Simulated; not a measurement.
Planning a run of the program on Zr3N4 (R-3m). The input:

```yaml
crystal:
  lattice:
    - [1.7177219876, 0.9917272519, 8.4506936434]
    - [-1.7177219876, 0.9917272519, 8.4506936434]
    - [0.0, -1.9834545038, 8.4506936434]
  atoms:
    - { symbol: Zr, position: [0.22195289, 0.22195289, 0.22195289] }
    - { symbol: Zr, position: [0.77804711, 0.77804711, 0.77804711] }
    - { symbol: Zr, position: [0.0, 0.0, 0.0] }
    - { symbol: "N", position: [0.62178125, 0.62178125, 0.62178125] }
    - { symbol: "N", position: [0.86793999, 0.86793999, 0.86793999] }
    - { symbol: "N", position: [0.13206001, 0.13206001, 0.13206001] }
    - { symbol: "N", position: [0.37821875, 0.37821875, 0.37821875] }
kpoints:
  mp_grid: { grid: [6, 6, 6] }
hamiltonian:
  xc: lda
  pseudopotentials: { kind: paw, paw: { folder: soft_1 }, xc_functional: pbe }
scf:
  occupations: { method: fixed }
gw:
  n_empty_bands: 112
  ecut_chi: 69
  qp_bands: [v2, c2]
  qp_kpoints: band_edges
  screening: { model: contour_deformation }
```

```sh
dft run input.yaml --threads 4 --pin off --max-ram 138240MiB --backend cuda --events-out ev --progress --plain --runs-dir out --devices 1 --max-vram 26GiB
```

Estimate wall time and host memory on 1 × NVIDIA H100 80GB HBM3 (shared by 3 runs) with 4 threads of AMD EPYC 7R13 (Zen 3), shared host.

It took 40 s; on shared hardware allow 20 s to 81 s. Peak host memory was 1.3 GiB. The sizes that set the cost: 1709 plane waves a state, 32 irreducible k points, 140 bands summed, 113 plane waves in the screening and 9 SCF cycles.

The screening grows as filled bands × empty bands × pairs of k points, times the square of the screening basis for the matrix.

[Paths, hosts, dates, memory and timing lines, banners, echoed tables and standing remarks are left out of the program output.]

[Logs are printed without paths, hosts, clocks, repeated set-up lines and the standing remarks that a program may print on its own settings, such as how far it seeks lower states.]

[Runs of the session that timed out or met a known fault of the program may be left out.]

[Cells called generated may have been cut or substituted from an entry of the Crystallography Open Database or the Materials Project.]

[Hosts, paths, dates, database ids (printed as entryN), source tags and the programs' standing remarks are cut or masked in the printed files.]
